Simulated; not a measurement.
# MnCl2 with antiparallel moments: unfolded bands, part 2 of 3

How much of the parent's band structure survives the magnetic order in MnCl2 with antiparallel moments?

DFT, r2SCAN, plane-wave PAW, default files, scalar-relativistic.

So far: Set-up; Effective bands.

**2. Effective bands (continued)**

The DOS has structure finer than the step of the table below, so its rows give means over 1 eV, whole bins alone (the curve runs from -17.4 to 7.93 eV). Peaks (eV: height): total -14.9: 21.5, -2.5: 12.2, -1.8: 14.4, 3.6: 13.0; Cl 3p -4.2: 8.62, -3.6: 6.53, -2.5: 10.3, -1.6: 5.68; Mn 3d -1.8: 9.46, -0.3: 4.86, 3.6: 12.1, 4.3: 9.73; Mn 4s -15.4: 0.525, -4.4: 0.838, 5.9: 2.04, 7.1: 1.84; Mn 4p* 3.6: 0.472, 7.1: 3.07.

* holds the states left over by the projection beside any projected weight of its own. The DOS by E, zero at the valence-band maximum; means over each step; values in states/eV/cell:

| E (eV) | total | Cl 3p | Mn 3d | Mn 4s | Mn 4p* | Cl 3s |
| --- | --- | --- | --- | --- | --- | --- |
| -16 | 0.224 | 8.9e-4 | 9.0e-5 | 0.0415 | 4.7e-5 | 0.181 |
| -15 | 7.77 | 0.0390 | 0.0996 | 0.266 | 0.00385 | 7.35 |
| -14 | 0.00215 | 0 | 4.8e-5 | 6.7e-6 | 0 | 0.00209 |
| -13 | 0 | 0 | 0 | 0 | 0 | 0 |
| -12 | 0 | 0 | 0 | 0 | 0 | 0 |
| -11 | 0 | 0 | 0 | 0 | 0 | 0 |
| -10 | 0 | 0 | 0 | 0 | 0 | 0 |
| -9 | 0 | 0 | 0 | 0 | 0 | 0 |
| -8 | 0 | 0 | 0 | 0 | 0 | 0 |
| -7 | 0 | 0 | 0 | 0 | 0 | 0 |
| -6 | 0 | 0 | 0 | 0 | 0 | 0 |
| -5 | 1.27 | 0.959 | 0.120 | 0.170 | 0.00622 | 0.0166 |
| -4 | 8.67 | 6.26 | 1.85 | 0.372 | 0.0841 | 0.0965 |
| -3 | 8.46 | 6.43 | 1.84 | 0.0557 | 0.0978 | 0.0384 |
| -2 | 10.6 | 6.12 | 4.29 | 0.0460 | 0.0714 | 0.0282 |
| -1 | 1.40 | 0.706 | 0.674 | 0.00215 | 0.00973 | 0.00466 |
| 0 | 3.64 | 1.90 | 1.70 | 0.00153 | 0.0224 | 0.0211 |
| 1 | 0 | 0 | 0 | 0 | 0 | 0 |
| 2 | 0 | 0 | 0 | 0 | 0 | 0 |
| 3 | 1.33 | 0.0319 | 1.22 | 0.0120 | 0.0701 | 0.00118 |
| 4 | 7.78 | 0.432 | 7.04 | 0.0427 | 0.232 | 0.0332 |
| 5 | 1.26 | 0.161 | 0.781 | 0.232 | 0.0426 | 0.0465 |
| 6 | 1.71 | 0.341 | 0.0253 | 1.03 | 0.232 | 0.0728 |
| 7 | 3.19 | 0.273 | 0.0205 | 1.07 | 1.76 | 0.0685 |

Simulated valence spectra by photon energy, shown to 13 eV, since a deeper line would dwarf them at some energies; the 100 % can be that line's tail at the edge; this run's widths, added to any smearing of the DOS itself: Gaussian 0.1 eV, Lorentzian 0.2 eV plus 0.03 an eV of depth. Table of intensity by binding energy, zero at the valence-band maximum; values in % of the maximum within 13 eV:

| binding energy (eV) | 21.2 eV | 100 eV | 400 eV | 1486.7 eV | 5950 eV |
| --- | --- | --- | --- | --- | --- |
| -1.0 | 1.61 | 1.42 | 1.61 | 1.88 | 1.98 |
| -0.5 | 3.24 | 3.00 | 3.32 | 3.70 | 3.56 |
| 0.0 | 23.4 | 22.8 | 24.6 | 26.2 | 22.5 |
| 0.5 | 35.4 | 36.9 | 39.0 | 40.5 | 34.7 |
| 1.0 | 10.8 | 10.7 | 11.5 | 12.2 | 10.7 |
| 1.5 | 61.8 | 69.1 | 71.2 | 70.8 | 56.1 |
| 2.0 | 75.3 | 67.6 | 75.2 | 82.5 | 71.8 |
| 2.5 | 99.1 | 51.4 | 72.7 | 99.1 | 99.2 |
| 3.0 | 80.7 | 45.8 | 62.1 | 82.3 | 83.1 |
| 3.5 | 73.0 | 53.5 | 64.7 | 78.5 | 77.8 |
| 4.0 | 76.1 | 40.7 | 57.3 | 80.5 | 93.7 |
| 4.5 | 47.7 | 22.3 | 34.1 | 52.6 | 73.3 |
| 5.0 | 12.2 | 5.91 | 8.89 | 13.6 | 19.0 |
| 5.5 | 3.94 | 2.16 | 3.07 | 4.56 | 6.35 |
| 6.0 | 2.17 | 1.27 | 1.77 | 2.67 | 3.97 |
| 6.5 | 1.42 | 0.868 | 1.21 | 1.90 | 3.12 |
| 7.0 | 1.02 | 0.649 | 0.916 | 1.52 | 2.77 |
| 7.5 | 0.770 | 0.513 | 0.738 | 1.31 | 2.68 |
| 8.0 | 0.606 | 0.424 | 0.627 | 1.21 | 2.74 |
| 8.5 | 0.491 | 0.363 | 0.557 | 1.18 | 2.92 |
| 9.0 | 0.406 | 0.322 | 0.518 | 1.20 | 3.23 |
| 9.5 | 0.342 | 0.296 | 0.502 | 1.28 | 3.68 |
| 10.0 | 0.292 | 0.282 | 0.508 | 1.42 | 4.31 |
| 10.5 | 0.253 | 0.280 | 0.539 | 1.64 | 5.21 |
| 11.0 | 0.221 | 0.292 | 0.602 | 1.98 | 6.49 |
| 11.5 | - | 0.321 | 0.710 | 2.49 | 8.38 |
| 12.0 | - | 0.379 | 0.893 | 3.30 | 11.3 |
| 12.5 | - | 0.486 | 1.21 | 4.67 | 16.3 |

Maxima picked by a test of local sharpness, so broad peaks and shoulders can be missing; peaks within 0.45 eV of a curve's cut are left out. Valence peaks, by row:

| photon energy (eV) | binding energy (eV) | height (% of the maximum within 13 eV) | main shell | its share (%) |
| --- | --- | --- | --- | --- |
| 21.2 | 4.093 | 77.74 | Cl 3p | 91.27 |
| 21.2 | 3.593 | 75.45 | Cl 3p | 82.79 |
| 21.2 | 2.443 | 100 | Cl 3p | 90.67 |
| 21.2 | 1.743 | 81.27 | Cl 3p | 64.54 |
| 21.2 | 0.2929 | 57.27 | Cl 3p | 72.35 |
| 100 | 14.89 | 18.07 | Cl 3s | 91.52 |
| 100 | 3.593 | 55.54 | Mn 3d | 69.42 |
| 100 | 1.743 | 100 | Mn 3d | 85.85 |
| 100 | 0.2929 | 58.4 | Mn 3d | 80.78 |
| 400 | 14.89 | 50.73 | Cl 3s | 96.86 |
| 400 | 4.043 | 57.55 | Cl 3p | 67.78 |
| 400 | 3.593 | 67.12 | Cl 3p | 51.56 |
| 400 | 2.443 | 73.48 | Cl 3p | 68.35 |
| 400 | 1.743 | 100 | Mn 3d | 70.59 |
| 400 | 0.2929 | 62.15 | Mn 3d | 62.42 |
| 1487 | 14.89 | 210.5 | Cl 3s | 98.86 |
| 1487 | 4.093 | 82.21 | Cl 3p | 79.12 |
| 1487 | 3.593 | 81.43 | Cl 3p | 70.32 |
| 1487 | 2.443 | 100 | Cl 3p | 83.12 |
| 1487 | 1.743 | 95.56 | Cl 3p | 50.32 |
| 1487 | 0.2929 | 64.94 | Cl 3p | 58.49 |
| 5950 | 14.89 | 752.3 | Cl 3s | 99.08 |
| 5950 | 4.143 | 99.5 | Cl 3p | 67.63 |
| 5950 | 2.443 | 100 | Cl 3p | 86.92 |
| 5950 | 1.743 | 73.39 | Cl 3p | 68.52 |
| 5950 | 0.2929 | 55.22 | Cl 3p | 71.93 |

The intensity has structure finer than the step of the table below, so its rows give means over 1 eV, whole bins alone (the curve runs from -17.4 to 1.43 eV). Peaks (eV: height): Mn L-alpha -1.8: 99.8; Cl K-beta -2.7: 99.9; Cl K-beta, E along x -2.8: 101; Cl K-beta, E along y -2.8: 102; Cl K-beta, E along z -2.4: 102.

Shapes are the site's partial DOS without matrix elements, which overweights lines from ligand s bands. The intensity by emission energy less the core level's binding energy, zero at the valence-band maximum; means over each step; values in % of the unpolarised maximum:

| emission energy less the core level's binding energy (eV) | Mn L-alpha | Cl K-beta | Cl K-beta, E along x | Cl K-beta, E along y | Cl K-beta, E along z | Cl L2,3 |
| --- | --- | --- | --- | --- | --- | --- |
| -16 | 0.482 | 0.390 | 0.326 | 0.326 | 0.518 | 24.6 |
| -15 | 1.48 | 0.583 | 0.440 | 0.440 | 0.867 | 85.5 |
| -14 | 0.752 | 0.492 | 0.428 | 0.428 | 0.620 | 28.0 |
| -13 | 0.283 | 0.481 | 0.468 | 0.468 | 0.509 | 4.25 |
| -12 | 0.248 | 0.572 | 0.570 | 0.570 | 0.575 | 1.65 |
| -11 | 0.280 | 0.721 | 0.724 | 0.724 | 0.713 | 0.891 |
| -10 | 0.348 | 0.950 | 0.959 | 0.959 | 0.932 | 0.561 |
| -9 | 0.462 | 1.32 | 1.34 | 1.34 | 1.29 | 0.388 |
| -8 | 0.663 | 1.99 | 2.02 | 2.02 | 1.93 | 0.287 |
| -7 | 1.07 | 3.42 | 3.49 | 3.49 | 3.28 | 0.227 |
| -6 | 2.23 | 8.00 | 8.21 | 8.25 | 7.54 | 0.211 |
| -5 | 10.4 | 32.4 | 33.2 | 33.3 | 30.6 | 0.716 |
| -4 | 41.6 | 76.9 | 79.7 | 79.4 | 71.5 | 1.66 |
| -3 | 56.1 | 94.8 | 97.6 | 97.7 | 89.1 | 0.984 |
| -2 | 86.4 | 80.5 | 75.7 | 76.1 | 89.8 | 0.619 |
| -1 | 52.7 | 37.3 | 35.0 | 34.9 | 42.1 | 0.336 |
| 0 | 34.1 | 23.4 | 23.3 | 23.0 | 24.1 | 0.388 |

Shapes are the site's partial DOS without matrix elements, which overweights lines from ligand s bands. Emission peaks, by row:

| line | energy (eV) | height (%) |
| --- | --- | --- |
| Mn L-alpha | -3.393 | 56.35 |
| Mn L-alpha | -1.793 | 100 |
| Mn L-alpha | -0.3429 | 47.92 |
| Cl K-beta | -2.643 | 100 |
| Cl K-beta, E along x | -2.793 | 100.7 |
| Cl K-beta, E along x | -0.4429 | 30.13 |
| Cl K-beta, E along y | -2.743 | 101.7 |
| Cl K-beta, E along y | -0.4429 | 29.83 |
| Cl K-beta, E along z | -2.393 | 102.4 |
| Cl L2,3 | -14.94 | 100 |

Spin density in the ac plane at fractional y = 0.000, with atoms of Mn within 0.2 Å of it.

Ten even steps from '0' (-8.3 e/Å³) to '9' (7.1 e/Å³), each cell a mean:
```
98655555555555554203455555555555557
67755555555555555433455555555555555
56655555555555555544455555555555555
55555555555555555555555555555555555
55555555555555555555555555555555555
55555555555555555555555555555555555
55555555555555555555555555555555555
55555555555555555555555555555555555
55555555555555555555555555555555555
55555555555555555555555555555555555
55555555555555555555555555555555555
55555555555555555555555555555555555
55555555555555555555555555555555555
55555555555555445555555555555555555
55555555555555434455555555555555666
65555555555555531245555555555555688
96555555555555542024555555555555569
```
Columns run along a (12.4 Å), rows up along c (6.2 Å). Atoms in or near the plane, at fractional coordinates: Mn at (0.00, 0.00), Mn at (0.50, 0.00).

ELF of down spins in the ac plane at fractional y = 0.000, with atoms of Mn within 0.2 Å of it. It is the smooth field of the valence electrons, not physical close to the nuclei.

Ten even steps from '0' (0.01) to '9' (0.90), each cell a mean:
```
99712565200010024786311453100111028
79941577751000002466521367630000002
15861378886300000135531268874100000
10231158999740000012332148998620001
34200027999984000111111126999862001
46752004799998400244311114899986101
37887511479999720157753101589998500
15899852147899861037887520268999730
03799985113689984015899863126899862
00489998510247886202799987312589874
20168999841012466300389999741147876
30026999972111123210048999973001465
20002689985112211100015899986101112
00000268997312442100000478998403530
10000014787512455310000026888613896
72000000256521367641000001467631699
97202321012321147974101210024431289
```
Columns run along a (12.4 Å), rows up along c (6.2 Å). Atoms in or near the plane, at fractional coordinates: Mn at (0.00, 0.00), Mn at (0.50, 0.00).

ELF in the ac plane at fractional y = 0.000, with atoms of Mn within 0.2 Å of it. It is the smooth field of the valence electrons, not physical close to the nuclei.

Values, 9 rows by 16 columns, each cell a mean:
```
0.75 0.36 0.32 0.54 0.20 0.08 0.07 0.31 0.75 0.36 0.32 0.54 0.20 0.08 0.07 0.31
0.28 0.41 0.22 0.73 0.75 0.30 0.02 0.07 0.28 0.41 0.22 0.73 0.75 0.31 0.02 0.07
0.28 0.20 0.11 0.51 0.84 0.80 0.26 0.08 0.28 0.20 0.11 0.51 0.84 0.80 0.26 0.08
0.47 0.67 0.37 0.18 0.68 0.85 0.71 0.12 0.47 0.67 0.37 0.18 0.68 0.85 0.71 0.12
0.21 0.78 0.81 0.44 0.23 0.70 0.82 0.43 0.21 0.78 0.81 0.44 0.23 0.70 0.82 0.43
0.11 0.48 0.85 0.81 0.35 0.18 0.50 0.56 0.11 0.48 0.85 0.81 0.35 0.18 0.50 0.56
0.12 0.09 0.63 0.85 0.71 0.16 0.18 0.21 0.12 0.09 0.63 0.85 0.71 0.16 0.18 0.21
0.12 0.03 0.11 0.57 0.77 0.35 0.36 0.47 0.12 0.03 0.11 0.57 0.77 0.35 0.36 0.47
0.56 0.11 0.14 0.10 0.34 0.39 0.21 0.72 0.56 0.11 0.14 0.10 0.34 0.39 0.21 0.72
```
Columns run along a (12.4 Å), rows up along c (6.2 Å). Atoms in or near the plane, at fractional coordinates: Mn at (0.00, 0.00), Mn at (0.50, 0.00).

The spectra weight each projected shell by its atomic cross section (Dirac–Hartree–Slater) and angular factor, for unpolarised light with the analyser at 54.7° from the beam. Broadening, on top of any smearing of the DOS itself: a Gaussian of 0.1 eV and a Lorentzian of 0.2 eV plus 0.03 times the binding energy (full widths), Fermi edge at 77 K. Curves are cut 10 eV under the photon energy, above any shell that the free atom's threshold puts out of reach, or at the lower edge of the window: 11.2 eV at 21.2 eV, 17.4 eV at 100 eV, 17.4 eV at 400 eV, 17.4 eV at 1486.7 eV and 17.4 eV at 5950 eV. A star in tables and legends marks shells that hold the states left over by the projection (0.7 % of the filled ones), a stand-in for orbitals that the files don't project on. Dipole terms alone, which is rough above 3 keV; no background, satellites or final-state effects.

Share of each shell in the spectrum's area (%), by photon energy:

| shell | 21.2 eV | 100 eV | 400 eV | 1486.7 eV | 5950 eV |
| --- | --- | --- | --- | --- | --- |
| Mn 4s | 0.1 | 0.2 | 0.5 | 1.3 | 3.0 |
| Mn 3d | 16.7 | 63.1 | 38.1 | 14.0 | 2.5 |
| Cl 3s | 0.0 | 8.6 | 18.7 | 44.8 | 75.0 |
| Cl 3p | 83.3 | 28.1 | 42.7 | 39.8 | 19.5 |

Cross sections used, in Mb an electron:

| shell | 21.2 eV | 100 eV | 400 eV | 1486.7 eV | 5950 eV |
| --- | --- | --- | --- | --- | --- |
| Mn 4s | 0.060 | 0.025 | 0.0033 | 3.0e-4 | 1.5e-5 |
| Mn 3d | 1.2 | 0.71 | 0.024 | 2.8e-4 | 1.1e-6 |
| Cl 3s | - | 0.13 | 0.016 | 0.0012 | 4.5e-5 |
| Cl 3p | 2.7 | 0.15 | 0.013 | 3.8e-4 | 4.0e-6 |

Wall times in the study that this comes from, which may hold more runs than are used here (r2SCAN, spin-polarised, MnCl2, cutoff 500 eV), all on 4 threads of Intel Xeon Platinum 8581C at 2.30GHz (Emerald Rapids), shared host:

| run | atoms | k-mesh | dense mesh | wall time |
| --- | --- | --- | --- | --- |
| SCF, states at listed k-points and DOS | 6 | 4×8×8 | – | 18 s |
| SCF, bands and DOS | 3 | 10×10×10 | 12×12×12 | 15 s |

[end of part 2 of 3]

[Logs are printed without paths, hosts, clocks, repeated set-up lines and the standing remarks that a program may print on its own settings, such as how far it seeks lower states.]

[Hosts, paths, dates, database ids (printed as entryN), source tags and the programs' standing remarks are cut or masked in the printed files.]

[Maps of the electrostatic potential energy from the program leave out the sawtooth potential of an applied field or a dipole correction, so their vacuum need not be flat; work functions include it.]
